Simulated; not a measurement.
# Magnetic state of FeO from several starts

Wanted: the moments of FeO and the energy of each order that was tried.

Program: an electronic-structure code. Level of theory: LDA with U = 5.85 eV on Fe d; plane-wave spin-polarised DFT, collinear, default PAW files, self-consistent single point. Results are calculated unless marked as measured.

### Step 1. Set-up

Symmetry: C2/m, No. 12, monoclinic system. The conventional cell has a = 5.365 Å, b = 3.049 Å, c = 5.275 Å, α = 90.00°, β = 92.55°, γ = 90.00°. Nearest to Fe lie 6 O at 2.19 to 2.30 Å. Nearest to Fe lie 6 O at 2.17 to 2.21 Å. O has 6 Fe at 2.17 to 2.30 Å nearest. Farther neighbours and most contacts between anions are not listed.

### Step 2. Run 1 (ferro ++)

A self-consistent run from these starting moments shows which magnetic state they lead to.

All moments start parallel, the simplest order.

Input file input.yaml:

```yaml
crystal:
  lattice:
    - [2.682362, -1.52443, 0.0]
    - [2.682362, 1.52443, 0.0]
    - [-0.234311, 0.0, 5.269449]
  atoms:
    - { symbol: Fe, position: [0.0, 0.0, 0.0], spin: 4.0 }
    - { symbol: Fe, position: [0.0, 0.0, 0.5], spin: 4.0 }
    - { symbol: O, position: [0.664533, 0.664533, 0.255701] }
    - { symbol: O, position: [0.335467, 0.335467, 0.744299] }
magnetization:
  spin_polarized: true
kpoints:
  mp_grid: { grid: [8, 8, 4] }
hamiltonian:
  xc: lda
  hubbard: { sites: [{ species: Fe, l: d, u_eff: 5.85 }] }
scf:
  occupations: { method: fermi_dirac, width: 0.05 }
checkpoint:
  write: ground.run
  compress: false
  write_wavefunctions: false
  write_every: 100000
```

On the command line:

```
$ dft run input.yaml --threads 2 --pin off --max-ram 5120MiB --backend cpu --events-out ev --progress --plain --runs-dir out
```

Numbers of over 12 decimals in the logs are rounded to 6 here.

Log:

```text
Fe: projections on atomic orbitals take those of the free atom [Ne] 3s2 3p6 3d6 4s2, of charge +0.00 (hamiltonian.pseudopotentials.projection_atoms); the dataset's partial waves leave at most 1.1e-6 of an orbital's norm unspanned inside its sphere
O: projections on atomic orbitals take those of the free atom [He] 2s2 2p4, of charge +0.00 (hamiltonian.pseudopotentials.projection_atoms); the dataset's partial waves leave at most 1.9e-8 of an orbital's norm unspanned inside its sphere
Engine: dft, aarch64-unknown-linux-gnu
Pseudopotentials: kind: paw
Pseudopotential: Fe, paw, valence charge 16, recommended cutoff 420 eV (normal), Fe.paw
Pseudopotential: O, paw, valence charge 6, recommended cutoff 420 eV (normal), O.paw
Functional definition: SPW92
  exchange = slater_x
  correlation = pw_c
Crystal: 4 atoms, lattice volume = 43.094 Å³
Basis set: ecut = 420 eV, 837 PW (Γ)
Bands: 32, of which v1, the nominal top of the filled ones, is band 22 counted from 1 (21 counted from 0)
Symmetry: 4 space group operations
Space group: C2/m (ITA 12), of the structure as read, at distance tolerance 3.5e-5 Å
Magnetic group: BNS 12.58 (UNI 65), of the structure as read, at distance tolerance 3.5e-5 Å
k-points: 78 of 256
Non-local potential: Fe, projectors of the file, l = 0: 3, l = 1: 2, l = 2: 3, l = 3: 1
Non-local potential: O, projectors of the file, l = 0: 2, l = 1: 2, l = 2: 1
PAW form: soft (Blöchl's): semilocal exchange-correlation on the pseudo side does not see the compensation charge
PAW frozen core: Fe, regenerated for the run's functional, and the local potential with it (the file was generated under x = pbe(κ = 0.804, μ = 0.219515), c = pbe(β = 0.066725))
PAW frozen core: O, regenerated for the run's functional, and the local potential with it (the file was generated under x = pbe(κ = 0.804, μ = 0.219515), c = pbe(β = 0.066725))
PAW one-centre angular grid: Fe, 590 points (default); XC on 64 Gauss nodes
PAW one-centre angular grid: O, 110 points (default); XC on 64 Gauss nodes
Initial density: superposition of atomic densities (chi_scale 0.1, normalization cell, long waves kept (reshape's long-wave potential 0.02 eV rms))
Starting moments: Σ|m| = 8 μB on 2 of 4 sites
Initial wavefunctions: pseudopotential atomic-orbital guess
Functional: x = slater, c = lda
SCF iter   1: F=—  HF=-9943.295878 eV  |F-HF|=—  |Δ(HF+E_count)|=         —  Δρ=1.10e-1 (↑5.98e-2 ↓1.10e-1)  dr2=1.00e1  dr2_m=5.19e-1  M=8.000 μB ∫|m|=8.000 μB  β_m=0.30  ethr=3.10e-3  ⟨swp⟩=5.3  Hψ=17596  notcnv=0  defer=10
preconditioner: auto → Kerker (q_TF=auto, 2.738 Å⁻¹)  [metal: Δε(μ)=0.010 eV  Ē_g=12.667 eV  σ=0.050 eV  W_gap=0.05  n_scr=22 (ndim 8)  ℏωp=29.9 eV  f_vac=0.000  D(μ)=4.39/eV (n_scr^D=60)]
spin=Collinear: Kerker preconditioning applied to the charge; magnetization (m = ρ↑ − ρ↓) channel mixes plain (no charge-response kernel on spin).
SCF iter   2: F=—  HF=-9942.029329 eV  |F-HF|=—  |Δ(HF+E_count)|=    1.27e0  Δρ=4.22e-2 (↑2.84e-2 ↓4.22e-2)  dr2=1.16e0  dr2_m=1.97e-1  M=8.008 μB ∫|m|=8.008 μB  β_m=1.00  ethr=3.10e-3  ⟨swp⟩=3.0  Hψ=10711  notcnv=0  defer=390
SCF iter   3: F=—  HF=-9942.281397 eV  |F-HF|=—  |Δ(HF+E_count)|=   2.52e-1  Δρ=4.58e-2 (↑2.00e-2 ↓4.58e-2)  dr2=1.08e0  dr2_m=2.42e-1  M=8.009 μB ∫|m|=8.014 μB  β_m=0.30  ethr=2.64e-3  ⟨swp⟩=2.1  Hψ=7270  notcnv=0  defer=381
SCF iter   4: F=—  HF=-9942.531859 eV  |F-HF|=—  |Δ(HF+E_count)|=   2.50e-1  Δρ=3.08e-2 (↑1.60e-2 ↓3.08e-2)  dr2=4.64e-1  dr2_m=8.85e-2  M=8.010 μB ∫|m|=8.017 μB  β_m=0.30  ethr=2.46e-3  ⟨swp⟩=2.0  Hψ=5573  notcnv=0  defer=381
SCF iter   5: F=—  HF=-9942.820070 eV  |F-HF|=—  |Δ(HF+E_count)|=   2.88e-1  Δρ=4.99e-2 (↑1.57e-2 ↓4.99e-2)  dr2=1.89e0  dr2_m=1.68e-1  M=8.053 μB ∫|m|=8.058 μB  β_m=0.30  ethr=1.05e-3  ⟨swp⟩=3.1  Hψ=9702  notcnv=0  defer=465
SCF iter   6: F=—  HF=-9942.965237 eV  |F-HF|=—  |Δ(HF+E_count)|=   1.45e-1  Δρ=2.69e-2 (↑1.02e-2 ↓2.69e-2)  dr2=2.85e-1  dr2_m=8.44e-2  M=8.050 μB ∫|m|=8.057 μB  β_m=1.00  ethr=1.05e-3  ⟨swp⟩=2.3  Hψ=6993  notcnv=0  defer=465
SCF iter   7: F=—  HF=-9943.334728 eV  |F-HF|=—  |Δ(HF+E_count)|=   3.69e-1  Δρ=2.52e-2 (↑1.00e-2 ↓2.52e-2)  dr2=1.64e-1  dr2_m=4.23e-2  M=8.028 μB ∫|m|=8.038 μB  β_m=0.30  ethr=6.49e-4  ⟨swp⟩=2.0  Hψ=6654  notcnv=0  defer=475
SCF iter   8: F=—  HF=-9943.817083 eV  |F-HF|=—  |Δ(HF+E_count)|=   4.82e-1  Δρ=2.05e-2 (↑1.49e-2 ↓2.05e-2)  dr2=2.66e-1  dr2_m=4.45e-2  M=8.009 μB ∫|m|=8.018 μB  β_m=0.30  ethr=3.73e-4  ⟨swp⟩=2.5  Hψ=8285  notcnv=0  defer=475
SCF iter   9: F=—  HF=-9944.295272 eV  |F-HF|=—  |Δ(HF+E_count)|=   4.78e-1  Δρ=3.51e-2 (↑3.51e-2 ↓1.88e-2)  dr2=5.25e-1  dr2_m=3.96e-2  M=8.013 μB ∫|m|=8.020 μB  β_m=1.00  ethr=3.73e-4  ⟨swp⟩=2.9  Hψ=10812  notcnv=0  defer=455
SCF iter  10: F=—  HF=-9944.279369 eV  |F-HF|=—  |Δ(HF+E_count)|=   1.59e-2  Δρ=1.34e-2 (↑1.34e-2 ↓7.72e-3)  dr2=9.52e-2  dr2_m=4.44e-3  M=8.008 μB ∫|m|=8.014 μB  β_m=0.30  ethr=3.73e-4  ⟨swp⟩=2.5  Hψ=8734  notcnv=0  defer=456
[...]
spin-set hold released at iteration 15 (site moments contracting): the magnetisation degrees of freedom join the quasi-Newton model from the next iteration; the mixer history was flushed
[...]
iteration 91: the SCF's residuals had fallen too slowly under its mixing. It goes on by minimising its free energy, and can end on another state than longer mixing would; under `scf.algorithm: density_mixing` no SCF does so, but by `scf.convergence.dm_fallback`
SCF iter  92: F=—  HF=-9944.571430 eV  |F-HF|=—  |Δ(HF+E_count)|=   5.41e-6  Δρ=2.70e-5 (↑1.54e-5 ↓2.70e-5)  dr2=2.58e-7  dr2_m=5.01e-8  M=-0.000 μB ∫|m|=7.513 μB  ethr=5.01e-10  ⟨swp⟩=5.1  Hψ=31498  notcnv=0
SCF iter  93: F=—  HF=-9944.571542 eV  |F-HF|=—  |Δ(HF+E_count)|=   1.13e-4  Δρ=4.97e-5 (↑4.97e-5 ↓4.62e-5)  dr2=1.57e-6  dr2_m=2.14e-7  M=-0.000 μB ∫|m|=7.514 μB  ethr=5.01e-10  ⟨swp⟩=4.3  Hψ=23575  notcnv=0
SCF iter  94: F=—  HF=-9944.603890 eV  |F-HF|=—  |Δ(HF+E_count)|=   3.23e-2  Δρ=6.24e-4 (↑5.01e-4 ↓6.24e-4)  dr2=3.79e-4  dr2_m=3.07e-5  M=0.000 μB ∫|m|=7.532 μB  ethr=5.01e-10  ⟨swp⟩=6.0  Hψ=31863  notcnv=0
SCF iter  95: F=—  HF=-9944.606954 eV  |F-HF|=—  |Δ(HF+E_count)|=   3.06e-3  Δρ=3.98e-4 (↑2.04e-4 ↓3.98e-4)  dr2=7.53e-5  dr2_m=5.58e-6  M=0.000 μB ∫|m|=7.534 μB  ethr=5.01e-10  ⟨swp⟩=4.5  Hψ=28958  notcnv=0
SCF iter  96: F=—  HF=-9944.607037 eV  |F-HF|=—  |Δ(HF+E_count)|=   8.39e-5  Δρ=5.45e-5 (↑4.02e-5 ↓5.45e-5)  dr2=1.56e-6  dr2_m=1.51e-7  M=0.000 μB ∫|m|=7.535 μB  ethr=5.01e-10  ⟨swp⟩=4.1  Hψ=23127  notcnv=0
SCF iter  97: F=-9944.607038 eV  HF=-9944.607038 eV  |F-HF|=8.01e-8  |Δ(HF+E_count)|=   8.14e-7  Δρ=1.12e-5 (↑6.48e-6 ↓1.12e-5)  dr2=6.71e-8  dr2_m=4.57e-9  M=0.000 μB ∫|m|=7.535 μB  ethr=2.27e-10  ⟨swp⟩=2.7  Hψ=17742  notcnv=0
SCF 1 converged in 97 iterations: F = -9944.607038 eV  dr2 = 6.71e-8
  greatest PAW one-centre occupation: 1.006 electrons in one spin orbital (limit 2), on the Fe atom at site 1 (counted from 0), in its partial waves of l = 1
Symmetry: 2 space group operations
k-points: 132 of 256
Initial density: read from a saved state, or passed on in memory by an earlier SCF of this step, an earlier step, the calling program or the single point that the run made first
Starting moments: Σ|m| = 8 μB on 2 of 4 sites; this step starts from the density that it was given
Initial wavefunctions: those read from a saved state, or passed on in memory by an earlier step or the calling program
iter 1 solved again at ethr=1.52e-10 eV; its pass at ethr=2.27e-6 eV (dr2=6.68e-8 eV) is discarded
SCF iter   1: F=—  HF=-9944.607038 eV  |F-HF|=—  |Δ(HF+E_count)|=         —  Δρ=1.12e-5 (↑6.47e-6 ↓1.12e-5)  dr2=6.68e-8  dr2_m=4.55e-9  M=0.000 μB ∫|m|=7.535 μB  ethr=1.52e-10  ⟨swp⟩=1.0  Hψ=39041  notcnv=0
preconditioner: auto → Resta (q_TF=auto, 2.738 Å⁻¹)  ε∞=6.1  [insulator: Δε(μ)=1.827 eV  Ē_g=13.296 eV  σ=0.050 eV  W_gap=1.00  n_scr=22 (ndim 8)  ℏωp=29.9 eV  f_vac=0.000  D(μ)=0.00/eV (n_scr^D=0)  ε∞_Penn≈6.1]
spin=Collinear: Resta preconditioning applied to the charge; magnetization (m = ρ↑ − ρ↓) channel mixes plain (no charge-response kernel on spin).
SCF iter   2: F=—  HF=-9944.607019 eV  |F-HF|=—  |Δ(HF+E_count)|=   1.89e-5  Δρ=7.02e-5 (↑7.02e-5 ↓6.23e-5)  dr2=2.66e-6  dr2_m=5.48e-8  M=0.000 μB ∫|m|=7.535 μB  ethr=2.27e-6  ⟨swp⟩=1.0  Hψ=25555  notcnv=0
SCF iter   3: F=-9944.607038 eV  HF=-9944.607038 eV  |F-HF|=1.48e-8  |Δ(HF+E_count)|=   1.89e-5  Δρ=3.63e-6 (↑2.29e-6 ↓3.63e-6)  dr2=1.86e-8  dr2_m=5.87e-10  M=0.000 μB ∫|m|=7.535 μB  ethr=2.27e-10  ⟨swp⟩=1.8  Hψ=18846  notcnv=0
an SCF along what the orbitals of the run's state read of its open shells (or to have them read: on a GPU, or by another smearing), with 2 of the crystal's symmetry operations given up (132 k-points in place of 78), reached no lower state that the run goes on to. This is no proof of a minimum
WARN: the starting moments were not kept: 1 of 2 ended reversed and 1 kept their direction, counting a site from 0.1 μB. The largest reversed, site 1 (counted from 0, in the order of the report's site_moments_mub), started with +4.0 μB and closes at -3.4e0 μB in its sphere. The net magnetisation is 1.6e-10 μB in size, at most 0.1 of the 8 μB that the starting moments add up to as vectors. The SCF closed on another ma [...]
SCF converged after 97 iterations
Magnetization: 0.0000 μB (22.0000 up, 22.0000 down)
Absolute magnetization: 7.5359 μB (∫|ρ↑−ρ↓|, with the PAW one-centre terms)
Spin contamination: 3.9529 ħ² per cell (⟨S²⟩ above its minimum at these occupations)
Per-site moments (μB) at R_I (Å): [(3.469559, 0.905277), (-3.449022, 0.893642), (-0.00221029, 0.893642), (-0.00221029, 0.893642)]
Free energy (F): -9944.607038 eV
Harris-Foulkes:  -9944.607038 eV  (|F-HF|=8.01e-8)
Internal energy: -9944.607038 eV  (E = F + TS)
E sigma→0 (E₀):  -9944.607038 eV
Fermi energy:    12.034940 eV
--- Per-component energies (eV) ---
  E_band       = -630.343080
  E_kinetic    = 1023.359085
  E_local      = -5476.736830  (includes V_loc(G=0)·N_el)
  E_nonlocal   = 571.780130
  E_hartree    = 2222.488992
  E_xc         = -369.656192
  E_vxc        = -477.123367  (∫ρ·V_xc dr)
  E_hubbard    = 1.754436  (on-site DFT+U / exact-exchange correction)
  E_vhub       = -33.075746  (the Hubbard potential's part of the band-sum identity)
  E_paw        = -2914.893432  (= ΣΔE_a)
  E_vpaw       = -683.514108  (= ΣTr[D̂ρ^β])
  E_aug_tail   = 0.006961  (compensation charges beyond the density's cutoff)
  E_ewald      = -5003.707104
  E_core_change = 0.996914  (= ΣΔE_core)
  E_smearing   = -0.000000  (= −TS)
  E_closure    = -0.000000  (closes the sum)
  Σ components = -9944.607038   (vs F -9944.607038, Δ=0.00e0)
--- Band table (eV; the first three rows and the last of 156) ---
  k-point 0 ↑: bands = [... 18 lower, 9.8982, 9.9048, 10.1726, 10.8429, 12.9131, 15.1665, 15.3022, 15.9631, ... 6 higher]
  k-point 1 ↑: bands = [... 18 lower, 9.4451, 10.3200, 10.6433, 10.6602, 13.9007, 15.0971, 15.2485, 15.9454, ... 6 higher]
  k-point 2 ↑: bands = [... 18 lower, 9.2119, 10.1872, 10.7197, 10.9231, 14.9610, 15.1926, 15.3687, 15.8463, ... 6 higher]
  k-point 77 ↓: bands = [... 18 lower, 8.6820, 10.4582, 10.6427, 10.8644, 14.1977, 15.6842, 15.8901, 16.1293, ... 6 higher]
Occupation matrices written to <dir>
```

The job ended after 2.3 min (2 threads of Arm Neoverse V2, shared host; peak memory 1.2 GiB; 4.4 min of CPU time).

In the SCF lines HF is the Harris–Foulkes energy and dr2 the Hartree energy of the density residual, in eV; the loop may stop once dr2 is under the threshold and the program's other checks hold. Hψ counts applications of the Hamiltonian.

Site moment by atom:

```csv
atom,site moment (μB)
Fe1,3.47
Fe2,-3.45
O3,0.00
O4,0.00
```

The run ends antiferromagnetic, with moments up to 3.47 μB; some typed moments turned over.

### Step 3. Start 2: antiferro q=(0,0,1/2) +−+−

Wavevectors q are in fractions of the reciprocal vectors of the first cell as typed.

Opposed moments come next; the k mesh has the same density, so that energies compare.

To compare like with like, the orbital state of the lowest run so far is carried over.

This order needs a doubled cell of 8 atoms.

Input file input.yaml:

```yaml
crystal:
  lattice:
    - [2.682362, -1.52443, 0.0]
    - [2.682362, 1.52443, 0.0]
    - [-0.468622, 0.0, 10.538898]
  atoms:
    - { symbol: Fe, position: [0.0, 0.0, 0.0], spin: 4.0 }
    - { symbol: Fe, position: [0.0, 0.0, 0.5], spin: -4.0 }
    - { symbol: Fe, position: [0.0, 0.0, 0.25], spin: 4.0 }
    - { symbol: Fe, position: [0.0, 0.0, 0.75], spin: -4.0 }
    - { symbol: O, position: [0.664533, 0.664533, 0.1278505] }
    - { symbol: O, position: [0.664533, 0.664533, 0.6278505] }
    - { symbol: O, position: [0.335467, 0.335467, 0.3721495] }
    - { symbol: O, position: [0.335467, 0.335467, 0.8721495] }
magnetization:
  spin_polarized: true
kpoints:
  mp_grid: { grid: [8, 8, 2] }
hamiltonian:
  xc: lda
  hubbard:
    occupation_matrices:
      a0_more:
        matrix:
          - [0.9963, -0.0003, 0.0, 0.001, 0.0]
          - [-0.0003, 0.9959, 0.0, -0.001, 0.0]
          - [0.0, 0.0, 0.9958, 0.0, 0.0014]
          - [0.001, -0.001, 0.0, 0.9968, 0.0]
          - [0.0, 0.0, 0.0014, 0.0, 0.9971]
      a0_less:
        matrix:
          - [0.5216, 0.2888, 0.0, -0.3733, 0.0]
          - [0.2888, 0.2406, 0.0, -0.1965, 0.0]
          - [0.0, 0.0, 0.1, 0.0, -0.037]
          - [-0.3733, -0.1965, 0.0, 0.354, 0.0]
          - [0.0, 0.0, -0.037, 0.0, 0.0542]
      a1_more:
        matrix:
          - [0.9917, -0.0009, 0.0, -0.001, 0.0]
          - [-0.0009, 0.9953, 0.0, 0.0016, 0.0]
          - [0.0, 0.0, 0.9959, 0.0, -0.0015]
          - [-0.001, 0.0016, 0.0, 0.9967, 0.0]
          - [0.0, 0.0, -0.0015, 0.0, 0.997]
      a1_less:
        matrix:
          - [0.8917, 0.1506, 0.0, 0.2329, 0.0]
          - [0.1506, 0.1191, 0.0, 0.0024, 0.0]
          - [0.0, 0.0, 0.0757, 0.0, 0.0339]
          - [0.2329, 0.0024, 0.0, 0.1266, 0.0]
          - [0.0, 0.0, 0.0339, 0.0, 0.0628]
    sites:
      - { site: 0, l: d, u_eff: 5.85, starting_ns: [{ spin: up, occupation_matrix: a0_more }, { spin: down, occupation_matrix: a0_less }] }
      - { site: 1, l: d, u_eff: 5.85, starting_ns: [{ spin: up, occupation_matrix: a0_less }, { spin: down, occupation_matrix: a0_more }] }
      - { site: 2, l: d, u_eff: 5.85, starting_ns: [{ spin: up, occupation_matrix: a1_more }, { spin: down, occupation_matrix: a1_less }] }
      - { site: 3, l: d, u_eff: 5.85, starting_ns: [{ spin: up, occupation_matrix: a1_less }, { spin: down, occupation_matrix: a1_more }] }
scf:
  occupations: { method: fermi_dirac, width: 0.05 }
  lower_state_search: "off"
checkpoint:
  write: ground.run
  compress: false
  write_wavefunctions: false
  write_every: 100000
```

Log:

```text
[...]
Crystal: 8 atoms, lattice volume = 86.189 Å³
Basis set: ecut = 420 eV, 1675 PW (Γ)
Bands: 63, of which v1, the nominal top of the filled ones, is band 44 counted from 1 (43 counted from 0)
Symmetry: 2 space group operations
[...]
k-points: 42 of 128 (time reversal used)
[...]
Starting moments: Σ|m| = 16 μB on 4 of 8 sites
Starting magnetic order: antiferromagnet; a translation exchanges its spin sublattices: spin-degenerate at every k-point
[...]
SCF iter   1: F=—  HF=-19892.401774 eV  |F-HF|=—  |Δ(HF+E_count)|=         —  Δρ=1.02e-1 (↑1.02e-1 ↓1.02e-1)  dr2=1.97e1  dr2_m=1.85e0  M=0.000 μB ∫|m|=14.844 μB  β_m=0.30  ethr=3.10e-3  ⟨swp⟩=5.2  Hψ=8954  notcnv=0  defer=31
[...]
SCF iter  40: F=-19889.157790 eV  HF=-19889.157790 eV  |F-HF|=8.95e-9  |Δ(HF+E_count)|=  4.73e-11  Δρ=2.43e-6 (↑2.43e-6 ↓2.43e-6)  dr2=1.16e-8  dr2_m=8.83e-10  M=0.000 μB ∫|m|=15.501 μB  ethr=1.32e-11  ⟨swp⟩=1.1  Hψ=8323  notcnv=0
SCF 1 converged in 40 iterations: F = -19889.157790 eV  dr2 = 1.16e-8
[...]
SCF converged after 40 iterations
Stability not told: the SCF's own minimisation came to no verdict on its close; the lowest value that the minimisation read is 1.4e-2 (residual 1.1e-3): no lower mode is shown, and none is ruled out
Magnetization: 0.0000 μB (44.0000 up, 44.0000 down)
Absolute magnetization: 15.5018 μB (∫|ρ↑−ρ↓|, with the PAW one-centre terms)
[...]
Per-site moments (μB) at R_I (Å): [(3.484105, 0.905277), (-3.484105, 0.905277), (3.472112, 0.893642), (-3.472112, 0.893642), (0.161368, 0.893642), (-0.161368, 0.893642), (0.00305002, 0.893642), (-0.00305002, 0.893642)]
Free energy (F): -19889.157790 eV
[...]
Internal energy: -19889.157790 eV  (E = F + TS)
E sigma→0 (E₀):  -19889.157790 eV
Fermi energy:    12.085585 eV
[...]
--- Specified on-site occupations, and those of the state reported ---
  electrons in the specified blocks: 25.0096 specified, 24.9856 found
  site 1 (l=d) ↑: largest change of an orbital's occupation 0.2110; electrons 1.2704 specified, 1.2640 found; spectral distance 0.0121
  site 0 (l=d) ↓: largest change of an orbital's occupation 0.2110; electrons 1.2704 specified, 1.2640 found; spectral distance 0.0121
[...]
--- Band table (eV; the first three rows and the last of 84) ---
  k-point 0 ↑: bands = [... 40 lower, 10.2094, 10.6490, 11.1573, 11.1860, 12.8955, 14.5631, 14.8719, 15.0328, ... 15 higher]
  k-point 1 ↑: bands = [... 40 lower, 10.3716, 10.6404, 11.1006, 11.1394, 13.7254, 14.0494, 14.6639, 14.8724, ... 15 higher]
  k-point 2 ↑: bands = [... 40 lower, 10.2001, 10.4881, 10.8031, 11.1368, 13.8077, 14.6358, 14.8689, 15.0151, ... 15 higher]
  k-point 41 ↓: bands = [... 40 lower, 9.8809, 10.5913, 10.8306, 11.0056, 14.4899, 15.1522, 15.5091, 15.7354, ... 15 higher]
Occupation matrices written to <dir>
```

Elapsed: 74 s, on 2 threads; peak memory 0.98 GiB.

Site moment by atom:

```csv
atom,site moment (μB)
Fe1,3.48
Fe2,-3.48
Fe3,3.47
Fe4,-3.47
O5,0.16
O6,-0.16
O7,0.00
O8,0.00
```

The run ends antiferromagnetic, with moments up to 3.48 μB, 7.04 meV an atom above the first run in free energy.

(Part 1 of 2 ends here.)

[Logs and program files are shortened in this print: banners, set-up blocks, solver, clock and traceback lines can be left out without a mark of their own.]

[Logs are printed without paths, hosts, clocks, repeated set-up lines and the standing remarks that a program may print on its own settings, such as how far it seeks lower states.]

[Hosts, paths, dates, database ids (printed as entryN), source tags and the programs' standing remarks are cut or masked in the printed files.]

[Where a cell is said to come from a database of computed structures, the database is the Materials Project.]
